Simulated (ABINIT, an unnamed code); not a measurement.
# ZrSe2 (P-3m1): one start, several treatments of the self-energy

Wanted: the gap of ZrSe2 (P-3m1) under several approximations, with cost.

Program: ABINIT 10.8.3. Level of theory: PBE and many-body steps on it, plane waves. Results are calculated unless marked as measured.

**What was measured.**

- Gap 1.2 eV: fundamental indirect gap, quoted from earlier experiment; bulk crystal (quoted in “Stress-Tuned Optical Transitions in Layered 1T-MX2 (M= Hf, Zr, Sn; X= S, Se) Crystals”, 2022, arxiv:2210.12074).

Report form: the programs' logs are mostly left out.

**1. The starting structure**

The structure is trigonal, space group P-3m1 (No. 164). The conventional cell has a = 3.766 Å, b = 3.766 Å, c = 6.150 Å, α = 90.00°, β = 90.00°, γ = 120.00°. Nearest to Zr lie 6 Se at 2.69 Å. Se has 3 Zr at 2.69 Å nearest. Farther neighbours and most contacts between anions are not listed.

As a file:

```cif
data_structure
_symmetry_space_group_name_H-M 'P 1'
_symmetry_Int_Tables_number 1
_cell_length_a 3.7660
_cell_length_b 3.7660
_cell_length_c 6.1500
_cell_angle_alpha 90.000
_cell_angle_beta 90.000
_cell_angle_gamma 120.000
_cell_volume 75.54
loop_
_atom_site_label
_atom_site_type_symbol
_atom_site_fract_x
_atom_site_fract_y
_atom_site_fract_z
_atom_site_occupancy
Zr1 Zr 0.00000 0.00000 0.00000 1
Se2 Se 0.66667 0.33333 0.74195 1
Se3 Se 0.33333 0.66667 0.25805 1
```

 The runs that relaxed it are not among those shown.

**2. Empty states on the mesh, 3×3×2 mesh, 515 bands**

This step: ABINIT 10.8.3; DFT, PBE, plane waves, norm-conserving pseudopotentials.

The sums over transitions need many empty states on a uniform mesh; this step solves for them.

run.abi reads:

```
acell 3*1.0 Angstrom
rprim 
  3.765999999623 0.000000000087 0.000000000000
  -1.882999999887 3.261451670282 0.000000000000
  0.000000000000 0.000000000000 6.150000000000
ntypat 2
znucl 40 34
natom 3
typat 1 2 2
xred 
  -0.000000000000 -0.000000000000 0.000000000000
  0.666666666667 0.333333333333 0.741954167904
  0.333333333333 0.666666666667 0.258045832096
pp_dirpath "pseudos"
pseudos "Zr.upf, Se.upf"
ecut 39
ngkpt 3 3 2
nshiftk 1
shiftk 0 0 0
kptopt 1
chksymbreak 0
irdden 1
istwfk *1
nband 515
prtvol 0
optdriver 6
gwr_task "HDIAGO"
paral_kgb 0
occopt 1
indata_prefix "in"
outdata_prefix "out"
tmpdata_prefix "tmp"
```

Run with:

```sh
OMP_NUM_THREADS=1 mpirun -n 8 abinit run.abi > log
```

The job ended after 1.9 min (8 MPI ranks of Arm Neoverse V2, shared host; peak memory 14 GiB; 15 min of CPU time).

This step gave:

```yaml
gap: 0.4718 eV
k_of_the_valence_top: 0, 0, 0
k_of_the_conduction_bottom: 0.3333, 0, 0.5
least_direct_gap: 1.017 eV
k_points_computed: 6
lowest_point_of_the_top_converged_band_above_the_valence_top: 187.6945 eV
```

On this mesh the gap is 0.472 eV.

The density comes from a self-consistent run that is not shown.

**3. Screening, 3×3×2 mesh, 219 bands, screening to 176.9 eV**

The RPA dielectric matrix is built and inverted for each q.

This step: RPA screening on PBE, plane waves, norm-conserving pseudopotentials.

run.abi, as its differences from that of step 2:

```diff
@@ -21,10 +21,11 @@
 chksymbreak 0
-irdden 1
 istwfk *1
-nband 515
-prtvol 0
-optdriver 6
-gwr_task "HDIAGO"
-paral_kgb 0
 occopt 1
+irdwfk 1
+optdriver 3
+nband 219
+ecuteps 6.5
+inclvkb 2
+awtr 1
+symchi 1
 indata_prefix "in"
```

Wall time 30 s (8 MPI ranks); peak memory 1.9 GiB.

Numbers from this step:

* ε∞ with local fields, on this mesh, along the program's q direction: 33.17
* the same without local fields: 38.27
* plasma frequency: 28.34 eV
* plane waves in the screening matrix: 391

Local fields lower ε∞ by 13 %. On a Γ-centred mesh this coarse the value itself is usually too large, while a short band sum pulls it down.

**4. G0W0, Godby-Needs plasmon pole**

The self-energy is evaluated for the states that the input lists, and the levels follow from it, in one-shot runs by the linearised quasiparticle equation.

This step: G0W0 on PBE, plane waves, norm-conserving pseudopotentials.

run.abi, as its differences from that of step 3:

```diff
@@ -24,8 +24,17 @@
 irdwfk 1
-optdriver 3
+optdriver 4
 nband 219
+gwcalctyp 0
+ecutsigx 39
+symsigma 1
+nkptgw 2
+kptgw 
+  0.0000000000 0.0000000000 0.0000000000
+  0.3333333333 0.0000000000 0.5000000000
+bdgw 
+  20 24
+  21 24
 ecuteps 6.5
-inclvkb 2
-awtr 1
-symchi 1
+irdscr 1
+ppmodel 1
 indata_prefix "in"
```

It took 16 s on 8 MPI ranks; peak memory 1.8 GiB.

This step gave:

```yaml
g0w0_gap_on_the_points_computed: 1.731 eV
starting_gap_on_the_mesh: 0.4718 eV
k_of_the_valence_top: 0, 0, 0
k_of_the_conduction_bottom: 0.3333, 0, 0.5
z_at_the_valence_top: 0.787
z_at_the_conduction_bottom: 0.788
least_direct_g0w0_gap_on_the_computed_points: 2.526 eV
```

The gap on the mesh goes from 0.47 eV to 1.73 eV, a correction of +1.26 eV.

**5. G0W0, von der Linden-Horsch plasmon pole**

run.abi, as its differences from that of step 4:

```diff
@@ -38,3 +38,3 @@
 irdscr 1
-ppmodel 1
+ppmodel 3
 indata_prefix "in"
```

Run time: 7.9 s. Hardware: 8 MPI ranks; peak memory 1.6 GiB; 62 s of CPU time.

Numbers from this step:

* G0W0 gap on the points computed: 1.805 eV
* starting gap on the mesh: 0.4718 eV
* k of the valence top: 0, 0, 0
* k of the conduction bottom: 0.3333, 0, 0.5
* Z at the valence top: 0.847
* Z at the conduction bottom: 0.847
* least direct G0W0 gap on the computed points: 2.656 eV

Against G0W0 in ABINIT (3×3×2 mesh, 219 bands, screening to 176.9 eV, Godby-Needs plasmon pole), the gap moves by +0.074 eV.

**6. G0W0, Hybertsen-Louie plasmon pole**

run.abi, as its differences from that of step 5:

```diff
@@ -38,3 +38,3 @@
 irdscr 1
-ppmodel 3
+ppmodel 2
 indata_prefix "in"
```

It took 15 s on 8 MPI ranks; peak memory 1.7 GiB; 2 min of CPU time.

Numbers from this step:

| Item | Value |
| --- | --- |
| G0W0 gap on the points computed | 1.880 eV |
| starting gap on the mesh | 0.4718 eV |
| k of the valence top | 0, 0, 0 |
| k of the conduction bottom | 0.3333, 0, 0.5 |
| least direct G0W0 gap on the computed points | 2.748 eV |

Against G0W0 in ABINIT (3×3×2 mesh, 219 bands, screening to 176.9 eV, Godby-Needs plasmon pole), the gap moves by +0.149 eV.

**7. One-shot COHSEX**

This step: one-shot COHSEX on PBE, plane waves, norm-conserving pseudopotentials.

run.abi, as its differences from that of step 6:

```diff
@@ -26,3 +26,3 @@
 nband 219
-gwcalctyp 0
+gwcalctyp 7
 ecutsigx 39
@@ -38,3 +38,2 @@
 irdscr 1
-ppmodel 2
 indata_prefix "in"
```

Wall time 3 s (8 MPI ranks); peak memory 0.19 GiB; 23 s of CPU time.

This step gave:

- quasiparticle gap on the points computed: 1.874 eV
- starting gap on the mesh: 0.4718 eV
- k of the valence top: 0, 0, 0
- k of the conduction bottom: 0.3333, 0, 0.5
- least direct quasiparticle gap on the computed points: 2.584 eV

Against G0W0 in ABINIT (3×3×2 mesh, 219 bands, screening to 176.9 eV, Godby-Needs plasmon pole), the gap moves by +0.143 eV.

**8. One-shot Hartree-Fock**

This step: one-shot Hartree-Fock on PBE, plane waves, norm-conserving pseudopotentials.

run.abi, as its differences from that of step 7:

```diff
@@ -25,4 +25,4 @@
 optdriver 4
-nband 219
-gwcalctyp 7
+nband 26
+gwcalctyp 5
 ecutsigx 39
@@ -36,4 +36,4 @@
   21 24
-ecuteps 6.5
-irdscr 1
+ixc_sigma 40
+fftgw 31
 indata_prefix "in"
```

Wall time 2.7 s (8 MPI ranks); peak memory 0.15 GiB; 21 s of CPU time.

This step gave:

* quasiparticle gap on the points computed: 8.248 eV
* starting gap on the mesh: 0.4718 eV
* k of the valence top: 0, 0, 0
* k of the conduction bottom: 0.3333, 0, 0.5
* least direct quasiparticle gap on the computed points: 9.443 eV

Against G0W0 in ABINIT (3×3×2 mesh, 219 bands, screening to 176.9 eV, Godby-Needs plasmon pole), the gap moves by +6.517 eV.

**9. The runs together**

Times are wall times on 8 MPI ranks of Arm Neoverse V2, shared host, good to a factor of about two. A run's time includes the screening step that it read.

```tsv
run	mesh	bands	screening cutoff (eV)	DFT gap (eV)	gap on the mesh (eV)	direct (eV)	ε∞ used	time
G0W0, Godby-Needs plasmon pole	3×3×2	219	176.9	0.472	1.731	2.526	33.17	46 s
G0W0, von der Linden-Horsch plasmon pole	3×3×2	219	176.9	0.472	1.805	2.656	33.17	38 s
G0W0, Hybertsen-Louie plasmon pole	3×3×2	219	176.9	0.472	1.880	2.748	33.17	45 s
one-shot COHSEX	3×3×2	219	176.9	0.472	1.874	2.584	33.17	33 s
one-shot Hartree-Fock	3×3×2	-	-	0.472	8.248	9.443	-	2.7 s
```

**10. Outcome**

| Item | Value |
| --- | --- |
| G0W0, Godby-Needs plasmon pole | 1.731 eV |
| G0W0, von der Linden-Horsch plasmon pole | 1.805 eV |
| G0W0, Hybertsen-Louie plasmon pole | 1.880 eV |
| one-shot COHSEX | 1.874 eV |
| one-shot Hartree-Fock | 8.248 eV |
| known limits | not at the basis limit; exchange with frozen shells missing; mesh may overstate the screening; no spin-orbit coupling; coarse k mesh |

In words: G0W0, von der Linden-Horsch plasmon pole: +0.074 eV against G0W0, Godby-Needs plasmon pole. G0W0, Hybertsen-Louie plasmon pole: +0.149 eV against G0W0, Godby-Needs plasmon pole. One-shot COHSEX: +0.143 eV against G0W0, Godby-Needs plasmon pole. One-shot Hartree-Fock: +6.517 eV against G0W0, Godby-Needs plasmon pole. Bare exchange alone opens the gap to 8.25 eV; against G0W0, correlation takes back 6.52 eV. Against experiment, by G0W0, Godby-Needs plasmon pole: the gap of 1.73 eV lies +0.53 eV from the measured 1.2 eV (indirect, quoted 2022). These are gaps on the mesh, at modest bands and cutoff. The calculation has static nuclei and no excitons; a measured gap holds zero-point and thermal motion, which mostly lowers it. Bands and cutoff are finite, so the gap is not at the basis limit. The miss can reach some tenths of an eV and take either sign; the mesh is an error of its own. In the G0W0 runs levels were corrected at 2 k points alone, so a gap called «on the mesh» is the least over those, and an edge elsewhere would be missed. A denser mesh or path gives a starting gap of 0.19 eV: the GW mesh misses a band edge, so its gaps are not the fundamental one. The 3×3×2 mesh is coarse for this cell, which bears on the long-range parts of exchange and screening. The norm-conserving file of at least one element keeps a d shell over frozen s and p shells of the same row. Exchange with those shells is missing from the self-energy, an error of 0.3 to 0.9 eV in cases checked, whose sign depends on which edge lies on those atoms. For the PBE start: The RPA ε∞ on this mesh reaches over 25; with a narrow direct gap a coarse mesh can overstate it, and the correction is then too small. The many-body steps are scalar-relativistic: spin-orbit coupling is not in them.

[Paths, hosts, dates, memory and timing lines, banners, echoed tables and standing remarks are left out of the program output.]

[Logs are printed without paths, hosts, clocks, repeated set-up lines and the standing remarks that a program may print on its own settings, such as how far it seeks lower states.]

[Runs of the session that timed out or met a known fault of the program may be left out.]

[Hosts, paths, dates, database ids (printed as entryN), source tags and the programs' standing remarks are cut or masked in the printed files.]

[G0W0 gaps are taken among the corrected bands and points alone; a level outside them can change the order at an edge.]

[Where the unnamed code stands beside ABINIT at settings called matched, ABINIT's density can come from a denser mesh and the files from another edition; pairs whose starting gaps differed by over 0.03 eV were left out, so agreement reads better than it is.]
